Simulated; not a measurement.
Computed results, one entry a study.

Al (fcc) as a reference phase. Symmetry: Fm-3m, No. 225, cubic system. Conventional cell: a = 3.993 Å, b = 3.993 Å, c = 3.993 Å, α = 90.00°, β = 90.00°, γ = 90.00°. Al has 12 Al at 2.82 Å nearest. The calculation used plane-wave PAW DFT, r2SCAN; relaxation of a reference phase for chemical potentials; PAW set soft_1, with cutoff 500 eV, 16×16×16 k-mesh, smearing width 0.05 eV, PAW set soft 1. The volume per atom, start and end is 16.60 and 15.91 Å³ and the cell vectors at the end, lengths are 2.823, 2.823, 2.823 Å. It took 1 run, 10 s in all on 2 threads of Arm Neoverse V2, shared host (the runs of this entry). The cell shrank by 4.1 % in volume. The energy per atom is on the program's own zero and has a meaning only in differences between runs alike.

```xyz
1
Lattice="0.0000 1.9964 1.9964 1.9964 0.0000 1.9964 1.9964 1.9964 0.0000" Properties=species:S:1:pos:R:3 pbc="T T T"
Al    0.0000    0.0000    0.0000
```

[Logs are printed without paths, hosts, clocks, repeated set-up lines and the standing remarks that a program may print on its own settings, such as how far it seeks lower states.]

[Hosts, paths, dates, database ids (printed as entryN), source tags and the programs' standing remarks are cut or masked in the printed files.]
